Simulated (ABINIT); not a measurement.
# Excitons of K2Se (Fm-3m): kernels and approximations

Aim: the absorption spectrum of K2Se (Fm-3m) with electron-hole interaction, and what each part of the kernel does.

Main program and level: ABINIT 10.8.3; LDA and many-body steps on it, plane waves.

## Step 1: Set-up

The structure is cubic, space group Fm-3m (No. 225). The conventional cell has a = 7.676 Å, b = 7.676 Å, c = 7.676 Å, α = 90.00°, β = 90.00°, γ = 90.00°. K has 4 Se at 3.32 Å nearest. Nearest to Se lie 8 K at 3.32 Å. Farther neighbours and most contacts between anions are not listed.

The cell and positions come from the Crystallography Open Database and are kept as given unless a step says otherwise.

## Step 2: Empty states on the mesh, 2×2×2 mesh, 78 bands

This step: ABINIT 10.8.3; DFT, LDA, plane waves, norm-conserving pseudopotentials.

The sums over transitions need many empty states on a uniform mesh; this step solves for them.

Contents of run.abi:

```
acell 3*1.0 Angstrom
rprim 
  -0.000000000000 3.838000000000 3.838000000000
  3.838000000000 -0.000000000000 3.838000000000
  3.838000000000 3.838000000000 -0.000000000000
ntypat 2
znucl 19 34
natom 3
typat 1 1 2
xred 
  0.250000000000 0.250000000000 0.250000000000
  0.750000000000 0.750000000000 0.750000000000
  0.000000000000 0.000000000000 0.000000000000
pp_dirpath "pseudos"
pseudos "K.upf, Se.upf"
ecut 39
ngkpt 2 2 2
nshiftk 1
shiftk 0 0 0
kptopt 1
chksymbreak 0
iscf -2
irdden 1
istwfk *1
nband 78
nbdbuf 6
tolwfr 1e-09
nstep 60
prtvol 0
indata_prefix "in"
outdata_prefix "out"
tmpdata_prefix "tmp"
```

Started as:

```sh
$ OMP_NUM_THREADS=1 mpirun -n 4 abinit run.abi > log
```

Numbers of over 12 decimals in the logs are rounded to 6 here.

The log of the run:

```text
.Version 10.8.3 of ABINIT. v10.8.2 released Aug 2026.

 Symmetries : space group Fm -3 m (#225); Bravais cF (face-center cubic)
[... echo of the input left out ...]
== DATASET  1 ==================================================================
-   mpi_nproc: 4, omp_nthreads: 1 (-1 if OMP is not activated)
-    --> not optimal distribution: autoparal keyword recommended in input file <--

--- !DatasetInfo
iteration_state: {dtset: 1, }
dimensions: {natom: 3, nkpt: 3, mband: 78, nsppol: 1, nspinor: 1, nspden: 1, mpw: 8904, }
cutoff_energies: {ecut:  39.0, pawecutdg:  -1.0, }
[...]
0.93329    0.93329    0.94585    0.94585    0.94585    0.96811    0.97058    0.97058
   0.97058    1.00306    1.08217    1.08217    1.08217    1.16410    1.16410    1.16410
   1.17563    1.17563    1.17563    1.25987    1.26006    1.26032
 prteigrs : prtvol=0 or 1, do not print more k-points.

== END DATASET(S) ==============================================================
================================================================================

 -outvars: echo values of variables after computation  --------
            nband          78
             nkpt           3
          spgroup         225
 [... the other variables as echoed above ...]

 Calculation completed.
```

Wall time 23 s (4 MPI ranks of Intel Xeon Platinum 8488C (Sapphire Rapids), shared host); peak memory 0.4 GiB.

Numbers from this step:

```
gap                                                           : 1.896 eV
k of the valence top                                          : 0.5, 0.5, 0
k of the conduction bottom                                    : 0, 0, 0
least direct gap                                              : 2.037 eV
k points computed                                             : 3
lowest point of the top converged band, above the valence top : 30.59 eV
```

On this mesh the gap is 1.896 eV.

The density comes from a self-consistent run that is not shown.

## Step 3: Screening, 2×2×2 mesh, 72 bands, screening to 98 eV

The RPA dielectric matrix is built and inverted for each q.

This step: RPA screening on LDA, plane waves, norm-conserving pseudopotentials.

Changes to run.abi since step 2:

```diff
@@ -21,10 +21,11 @@
 chksymbreak 0
-iscf -2
-irdden 1
 istwfk *1
-nband 78
-nbdbuf 6
-tolwfr 1e-09
-nstep 60
-prtvol 0
+occopt 1
+irdwfk 1
+optdriver 3
+nband 72
+ecuteps 3.6
+inclvkb 2
+awtr 1
+symchi 1
 indata_prefix "in"
```

The log of the run:

```text
.Version 10.8.3 of ABINIT. v10.8.2 released Aug 2026.

 Symmetries : space group Fm -3 m (#225); Bravais cF (face-center cubic)
[... echo of the input left out ...]
== DATASET  1 ==================================================================
-   mpi_nproc: 4, omp_nthreads: 1 (-1 if OMP is not activated)

--- !DatasetInfo
iteration_state: {dtset: 1, }
dimensions: {natom: 3, nkpt: 3, mband: 72, nsppol: 1, nspinor: 1, nspden: 1, mpw: 8904, }
cutoff_energies: {ecut:  39.0, pawecutdg:  -1.0, }
[...]
--------------------------------------------------------------------------------
[... chi0 elements left out ...]
 For q-point:  0.000010 0.000020 0.000030
  dielectric constant =   4.7403
  dielectric constant without local fields =   5.7829

  Average fulfillment of the sum rule on Im[epsilon] for q-point    1 :     42.75  [%]
[... wings left out ...]
  q-point number  2        q = ( 0.500000, 0.000000, 0.000000) [r.l.u.]
--------------------------------------------------------------------------------
[... chi0 elements left out ...]
  Average fulfillment of the sum rule on Im[epsilon] for q-point    2 :     49.01  [%]

 [... 1 further q-points ...]
```

Wall time 8.7 s (4 MPI ranks); peak memory 0.95 GiB.

This step gave:

```
ε∞ with local fields, on this mesh, along the program's q direction : 4.740
the same without local fields                                       : 5.783
plasma frequency                                                    : 20.36 eV
plane waves in the screening matrix                                 : 259
```

Local fields lower ε∞ by 18 %. On a Γ-centred mesh this coarse the value itself is usually too large, while a short band sum pulls it down.

## Step 4: Self-energy, 2×2×2 mesh, 72 bands, screening to 98 eV

The self-energy is evaluated for the states that the input lists, and the levels follow from it, in one-shot runs by the linearised quasiparticle equation.

This step: G0W0 on LDA, plane waves, norm-conserving pseudopotentials.

Changes to run.abi since step 3:

```diff
@@ -24,8 +24,17 @@
 irdwfk 1
-optdriver 3
+optdriver 4
 nband 72
+gwcalctyp 0
+ecutsigx 39
+symsigma 1
+nkptgw 2
+kptgw 
+  0.5000000000 0.5000000000 0.0000000000
+  0.0000000000 0.0000000000 0.0000000000
+bdgw 
+  16 19
+  15 20
 ecuteps 3.6
-inclvkb 2
-awtr 1
-symchi 1
+irdscr 1
+ppmodel 1
 indata_prefix "in"
```

The log of the run:

```text
.Version 10.8.3 of ABINIT. v10.8.2 released Aug 2026.

 Symmetries : space group Fm -3 m (#225); Bravais cF (face-center cubic)
[... echo of the input left out ...]
== DATASET  1 ==================================================================
-   mpi_nproc: 4, omp_nthreads: 1 (-1 if OMP is not activated)

--- !DatasetInfo
iteration_state: {dtset: 1, }
dimensions: {natom: 3, nkpt: 3, mband: 72, nsppol: 1, nspinor: 1, nspden: 1, mpw: 8904, }
cutoff_energies: {ecut:  39.0, pawecutdg:  -1.0, }
[...]
Band     E0 <VxcDFT>   SigX SigC(E0)      Z dSigC/dE  Sig(E)    E-E0       E
[...]
19   6.243  -8.940  -3.789  -2.947   0.825  -0.212  -7.121   1.818   8.061
       20   6.243  -8.940  -3.789  -2.947   0.825  -0.212  -7.121   1.818   8.061

== END DATASET(S) ==============================================================
================================================================================

 -outvars: echo values of variables after computation  --------
           etotal      0.0000000000E+00
            nband          72
             nkpt           3
          spgroup         225
 [... the other variables as echoed above ...]

 Calculation completed.
```

Elapsed: 6.3 s, on 4 MPI ranks; peak memory 0.99 GiB.

Numbers from this step:

* G0W0 gap on the points computed: 3.570 eV
* starting gap on the mesh: 1.896 eV
* k of the valence top: 0.5, 0.5, 0
* k of the conduction bottom: 0, 0, 0
* least direct G0W0 gap on the computed points: 3.666 eV

The gap on the mesh goes from 1.90 eV to 3.57 eV, a correction of +1.67 eV.

The gap opens by 1.674 eV; the next steps shift the empty bands rigidly by 1.674 eV.

## Step 5: Excitons

Optical absorption needs the electron-hole interaction, solved here in a basis of vertical transitions on the mesh.

This step: Bethe-Salpeter equation on LDA with a scissors shift, plane waves, norm-conserving pseudopotentials.

Changes to run.abi since step 4:

```diff
@@ -24,17 +24,17 @@
 irdwfk 1
-optdriver 4
-nband 72
-gwcalctyp 0
-ecutsigx 39
-symsigma 1
-nkptgw 2
-kptgw 
-  0.5000000000 0.5000000000 0.0000000000
-  0.0000000000 0.0000000000 0.0000000000
-bdgw 
-  16 19
-  15 20
+optdriver 99
+bs_calctype 1
+mbpt_sciss 1.674 eV
+bs_loband 15
+nband 21
+bs_exchange_term 1
+bs_coulomb_term 11
+bs_coupling 0
+bs_algorithm 1
+bs_freq_mesh 0 10 0.1 eV
+zcut 0.15 eV
 ecuteps 3.6
+ecutwfn 19.5
+inclvkb 2
 irdscr 1
-ppmodel 1
 indata_prefix "in"
```

The log of the run:

```text
.Version 10.8.3 of ABINIT. v10.8.2 released Aug 2026.

 Symmetries : space group Fm -3 m (#225); Bravais cF (face-center cubic)
[... echo of the input left out ...]
== DATASET  1 ==================================================================
-   mpi_nproc: 4, omp_nthreads: 1 (-1 if OMP is not activated)

--- !DatasetInfo
iteration_state: {dtset: 1, }
dimensions: {natom: 3, nkpt: 3, mband: 21, nsppol: 1, nspinor: 1, nspden: 1, mpw: 3142, }
cutoff_energies: {ecut:  19.5, pawecutdg:  -1.0, }
electrons: {nelect:   3.40000000E+01, charge:   0.00000000E+00, occopt:   1.00000000E+00, tsmear:   1.00000000E-02, }

 Exciton: Calculation of dielectric properties by solving the Bethe-Salpeter equation
 in frequency domain and reciprocal space on a transitions basis set.
 Based on a program developed by L. Reining, V. Olevano, F. Sottile,
 S. Albrecht, and G. Onida. Incorporated in ABINIT by M. Giantomassi.

.Using double precision arithmetic ; gwpc =  8

[... cell and pseudopotentials left out ...]
--------------------------------------------------------------------------------

 ==== K-mesh for the wavefunctions ====
 Number of points in the irreducible wedge :     3
[... list of points left out ...]
 Together with 48 symmetry operations and time-reversal symmetry
 yields     8 points in the full Brillouin Zone.

 ==== Q-mesh for the screening function ====
 Number of points in the irreducible wedge :     3
[... list of points left out ...]
 Together with 48 symmetry operations and time-reversal symmetry
 yields     8 points in the full Brillouin Zone.

 vcoul_init : cutoff-mode = AUXILIARY_FUNCTION
 q-points for optical limit:   1
     1)      0.000010    0.000020    0.000030
 setmesh: FFT mesh size selected  =    30x   30x   30
          total number of points  =        27000

 ==== Fundamental parameters for the solution of the Bethe-Salpeter equation: ====
 Algorithm: Direct diagonalization.
 Dimension of the v, W matrices,  npweps  = 259
 Cutoff for the wavefunctions,    npwwfn  = 3119
 Number of k-points in the IBZ,   nkibz   = 3
 Highest empty band included,     nband   = 21
 === Spin UP ===
 Number of resonant transitions          96
 Lowest occupied state                   15
 Highest occupied state                  17
 Lowest unoccupied state                 18
 Highest unoccupied state                21
 Minimum frequency [eV]           Emin    =   0.00
 Maximum frequency [eV]           Emax    =  10.00
 Frequency step [eV]              dE      =   0.10
 Lorentzian broadening [eV]       eta     =   0.15
 RPA L0 with KS energies and KS wavefunctions
 Scissors operator energy [eV] =          1.67
 Local fields effects (v term) included
 Excitonic effects (W term) included
 Full W_GG' included
 W is read from an external SCR file
 Resonant-only calculation (Hermitian case)

 Calculating epsilon_Macro(q-->0,w), along the following directions:
 q = (  1.332887  0.000000  0.000000) [r.l.u.]
 q = (  0.000000  1.332887  0.000000) [r.l.u.]
 q = (  0.000000  0.000000  1.332887) [r.l.u.]
 q = (  0.000000  1.154314  1.154314) [r.l.u.]
 q = (  1.154314  0.000000  1.154314) [r.l.u.]
 q = (  1.154314  1.154314  0.000000) [r.l.u.]
 Number of electrons calculated from density =   33.8492; Expected =   34.0000
 average of density, n =  0.044362
 r_s =    1.7524
 omega_plasma =   20.3170 [eV]

. Writing resonant excitonic Hamiltonian on file out_BSR; file size=   0.00 [Gb].
 Direct diagonalization of the resonant excitonic Hamiltonian, Matrix size= 96
. Using LAPACK sequential version.
 Excitonic eigenvalues in eV up to n=   32
   2.95907   2.96083   2.96084   4.05323   4.12282   4.12320   4.16919   4.16922
   4.20420   4.96754   4.96803   4.99955   5.20023   5.21186   5.22194   5.22258
   5.26547   5.26652   5.30040   5.31837   5.38827   5.39141   5.43935   5.44385
   5.45135   5.60955   5.61364   5.61599   5.67616   5.69532   5.69537   5.72231

 First excitonic eigenvalue=    2.96 [eV]
 Last  excitonic eigenvalue=    9.12 [eV]

 GW  direct gap       3.71  0.00 [eV]
 EXC direct gap       2.96  0.00 [eV]
 EXC binding energy   0.75  0.00 [eV]

 Excitonic eigenvalues up to the GW energy gap [eV]
  1 (  2.96  0.00)
  2 (  2.96  0.00)
  3 (  2.96  0.00)

 Macroscopic dielectric function:
 omega [eV] <KS_RPA_nlf>  <GW_RPA_nlf>  <BSE>
   0.0000   4.7776   0.0000   3.4023   0.0000   3.9779   0.0000
   0.1000   4.7831   0.0169   3.4034   0.0034   3.9802   0.0070
   0.2000   4.7998   0.0342   3.4068   0.0068   3.9872   0.0141
   0.3000   4.8280   0.0524   3.4125   0.0103   3.9989   0.0214
   0.4000   4.8685   0.0720   3.4205   0.0139   4.0155   0.0290
   0.5000   4.9224   0.0935   3.4309   0.0175   4.0372   0.0369
   0.6000   4.9910   0.1179   3.4438   0.0213   4.0643   0.0452
   0.7000   5.0765   0.1461   3.4592   0.0253   4.0970   0.0542
   0.8000   5.1816   0.1795   3.4773   0.0294   4.1360   0.0640
   0.9000   5.3100   0.2201   3.4982   0.0338   4.1816   0.0746

 Writing KS-RPA macroscopic dielectric function without local fields to file: out_RPA_NLF_MDF
 Writing GW-RPA macroscopic dielectric function without local fields to file: out_GW_NLF_MDF
 Writing EXC Macroscopic dielectric function to file: out_EXC_MDF

== END DATASET(S) ==============================================================
================================================================================

 -outvars: echo values of variables after computation  --------
           etotal      0.0000000000E+00
            nband          21
             nkpt           3
          spgroup         225
 [... the other variables as echoed above ...]

 Calculation completed.
```

It took 3.3 s on 4 MPI ranks; peak memory 0.42 GiB; 12 s of CPU time.

Numbers from this step:

- direct gap of the transition levels: 3.712 eV
- transitions in the window: 96
- first strong exciton (over a fiftieth of the strongest listed): 2.959 eV
- lowest state: 2.959 eV
- binding of the lowest state below the direct gap: 0.7527 eV
- Coulomb term of one mesh cell: 0.8920 eV

The binding is 0.84 times the screened Coulomb term of one mesh cell (0.89 eV), so it is not shown settled.

The lowest state lies at 2.959 eV, 0.753 eV under the direct gap.

Lines within 3 meV are set at the lowest of them, and the highest group, which the list may cut short, is left out. Lines of the exciton spectrum (strongest = 100):

| position (eV) | lines merged | oscillator strength, relative |
| --- | --- | --- |
| 2.959 | 3 | 100 |
| 4.053 | 1 | 0.0 |
| 4.123 | 2 | 2.8 |
| 4.169 | 2 | 5.3 |
| 4.204 | 1 | 3.5 |
| 4.968 | 2 | 2.9 |
| 5.000 | 1 | 1.3 |
| 5.200 | 1 | 19 |
| 5.212 | 1 | 0.2 |

Mean over the three Cartesian directions of q; broadening 0.15 eV; transition window only. Limits: finite bands, cutoff and mesh; exchange with frozen shells missing; no spin-orbit coupling; coarse k mesh; exciton not shown settled in the k mesh. Table of ε₂ by photon energy; read off at these points:

| photon energy (eV) | BSE | no electron-hole interaction | Kohn-Sham, no shift |
| --- | --- | --- | --- |
| 0.00 | 0 | 0 | 0 |
| 0.30 | 0.0214 | 0.0103 | 0.0524 |
| 0.50 | 0.0368 | 0.0175 | 0.0935 |
| 0.80 | 0.0639 | 0.0294 | 0.179 |
| 1.10 | 0.0998 | 0.0434 | 0.336 |
| 1.40 | 0.153 | 0.0611 | 0.718 |
| 1.60 | 0.205 | 0.076 | 1.43 |
| 1.90 | 0.340 | 0.106 | 7.21 |
| 2.20 | 0.643 | 0.152 | 6.15 |
| 2.40 | 1.13 | 0.200 | 2.09 |
| 2.70 | 4.13 | 0.323 | 0.987 |
| 3.00 | 15.3 | 0.613 | 1.44 |
| 3.20 | 4.71 | 1.11 | 2.81 |
| 3.50 | 1.37 | 4.48 | 1.25 |
| 3.80 | 0.934 | 9.85 | 2.31 |
| 4.10 | 2.07 | 1.90 | 5.92 |
| 4.20 | 2.29 | 1.37 | 8.43 |
| 4.30 | 1.65 | 1.10 | 11.6 |
| 4.60 | 1.10 | 1.15 | 5.48 |
| 4.90 | 2.70 | 2.71 | 4.44 |
| 5.10 | 6.84 | 1.37 | 2.93 |
| 5.20 | 10.3 | 1.25 | 3.29 |
| 5.40 | 5.49 | 1.76 | 5.35 |
| 5.70 | 5.37 | 5.44 | 1.40 |
| 5.90 | 3.77 | 9.48 | 1.06 |
| 6.20 | 6.26 | 5.52 | 0.863 |
| 6.50 | 1.72 | 5.76 | 0.308 |
| 6.80 | 0.862 | 2.93 | 0.182 |
| 7.00 | 1.23 | 4.94 | 0.141 |
| 7.30 | 0.844 | 1.90 | 0.104 |
| 7.60 | 0.285 | 1.10 | 0.0804 |
| 7.80 | 0.192 | 1.21 | 0.0691 |
| 8.10 | 0.130 | 0.373 | 0.0563 |
| 8.40 | 0.0946 | 0.206 | 0.0468 |
| 8.60 | 0.0793 | 0.158 | 0.0417 |
| 8.90 | 0.0632 | 0.115 | 0.0355 |
| 9.20 | 0.0519 | 0.0885 | 0.0306 |
| 9.50 | 0.0433 | 0.0707 | 0.0266 |
| 9.70 | 0.0388 | 0.0618 | 0.0244 |
| 10.00 | 0.0333 | 0.0514 | 0.0215 |

## Step 6: Triplet (no exchange term)

Changes to run.abi since step 5:

```diff
@@ -28,4 +28,4 @@
 bs_loband 15
-nband 21
-bs_exchange_term 1
+nband 19
+bs_exchange_term 0
 bs_coulomb_term 11
@@ -33,3 +33,3 @@
 bs_algorithm 1
-bs_freq_mesh 0 10 0.1 eV
+bs_freq_mesh 0 8 0.05 eV
 zcut 0.15 eV
```

The log of the run:

```text
.Version 10.8.3 of ABINIT. v10.8.2 released Aug 2026.

 Symmetries : space group Fm -3 m (#225); Bravais cF (face-center cubic)
[... echo of the input left out ...]
== DATASET  1 ==================================================================
-   mpi_nproc: 4, omp_nthreads: 1 (-1 if OMP is not activated)

--- !DatasetInfo
iteration_state: {dtset: 1, }
dimensions: {natom: 3, nkpt: 3, mband: 19, nsppol: 1, nspinor: 1, nspden: 1, mpw: 3142, }
cutoff_energies: {ecut:  19.5, pawecutdg:  -1.0, }
electrons: {nelect:   3.40000000E+01, charge:   0.00000000E+00, occopt:   1.00000000E+00, tsmear:   1.00000000E-02, }

 Exciton: Calculation of dielectric properties by solving the Bethe-Salpeter equation
 in frequency domain and reciprocal space on a transitions basis set.
 Based on a program developed by L. Reining, V. Olevano, F. Sottile,
 S. Albrecht, and G. Onida. Incorporated in ABINIT by M. Giantomassi.

.Using double precision arithmetic ; gwpc =  8

[... cell and pseudopotentials left out ...]
--------------------------------------------------------------------------------

 ==== K-mesh for the wavefunctions ====
 Number of points in the irreducible wedge :     3
[... list of points left out ...]
 Together with 48 symmetry operations and time-reversal symmetry
 yields     8 points in the full Brillouin Zone.

 ==== Q-mesh for the screening function ====
 Number of points in the irreducible wedge :     3
[... list of points left out ...]
 Together with 48 symmetry operations and time-reversal symmetry
 yields     8 points in the full Brillouin Zone.

 vcoul_init : cutoff-mode = AUXILIARY_FUNCTION
 q-points for optical limit:   1
     1)      0.000010    0.000020    0.000030
 setmesh: FFT mesh size selected  =    30x   30x   30
[...]
q = (  1.154314  1.154314  0.000000) [r.l.u.]
 Number of electrons calculated from density =   33.8492; Expected =   34.0000
 average of density, n =  0.044362
 r_s =    1.7524
 omega_plasma =   20.3170 [eV]

. Writing resonant excitonic Hamiltonian on file out_BSR; file size=   0.00 [Gb].
 Direct diagonalization of the resonant excitonic Hamiltonian, Matrix size= 48
. Using LAPACK sequential version.
 Excitonic eigenvalues in eV up to n=   32
   2.87710   2.88055   2.88063   4.10669   4.10995   4.11000   4.14825   4.14881
   4.16319   4.92913   4.93020   4.93052   5.06399   5.09102   5.09150   5.19649
   5.23640   5.24087   5.30740   5.32321   5.32777   5.33203   5.45907   5.45979
   5.46314   5.57885   5.58073   5.58346   5.59265   5.62567   5.62677   5.69377

 First excitonic eigenvalue=    2.88 [eV]
 Last  excitonic eigenvalue=    6.57 [eV]

 GW  direct gap       3.71  0.00 [eV]
 EXC direct gap       2.88  0.00 [eV]
 EXC binding energy   0.83  0.00 [eV]

 Excitonic eigenvalues up to the GW energy gap [eV]
  1 (  2.88  0.00)
  2 (  2.88  0.00)
  3 (  2.88  0.00)

 Macroscopic dielectric function:
 omega [eV] <KS_RPA_nlf>  <GW_RPA_nlf>  <BSE>
   0.0000   4.4795   0.0000   3.1738   0.0000   3.8840   0.0000
   0.0500   4.4809   0.0083   3.1740   0.0016   3.8847   0.0040
   0.1000   4.4849   0.0166   3.1749   0.0033   3.8867   0.0080
[...]
0.4000   4.5689   0.0708   3.1913   0.0133   3.9267   0.0329
   0.4500   4.5936   0.0811   3.1960   0.0151   3.9383   0.0373

 Writing KS-RPA macroscopic dielectric function without local fields to file: out_RPA_NLF_MDF
 Writing GW-RPA macroscopic dielectric function without local fields to file: out_GW_NLF_MDF
 Writing EXC Macroscopic dielectric function to file: out_EXC_MDF

== END DATASET(S) ==============================================================
================================================================================

 -outvars: echo values of variables after computation  --------
           etotal      0.0000000000E+00
            nband          19
             nkpt           3
          spgroup         225
 [... the other variables as echoed above ...]

 Calculation completed.
```

Run time: 2.9 s. Hardware: 4 MPI ranks; peak memory 0.12 GiB; 10 s of CPU time.

The lowest triplet lies at 2.877 eV; without spin-orbit coupling triplets are dark, so no spectrum is read.

(Part 1 of 3 ends here.)

[Paths, hosts, dates, memory and timing lines, banners, echoed tables and standing remarks are left out of the program output.]

[Logs are printed without paths, hosts, clocks, repeated set-up lines and the standing remarks that a program may print on its own settings, such as how far it seeks lower states.]

[Runs of the session that timed out or met a known fault of the program may be left out.]

[Hosts, paths, dates, database ids (printed as entryN), source tags and the programs' standing remarks are cut or masked in the printed files.]

[G0W0 gaps are taken among the corrected bands and points alone; a level outside them can change the order at an edge.]

[Where the unnamed code stands beside ABINIT at settings called matched, ABINIT's density can come from a denser mesh and the files from another edition; pairs whose starting gaps differed by over 0.03 eV were left out, so agreement reads better than it is.]
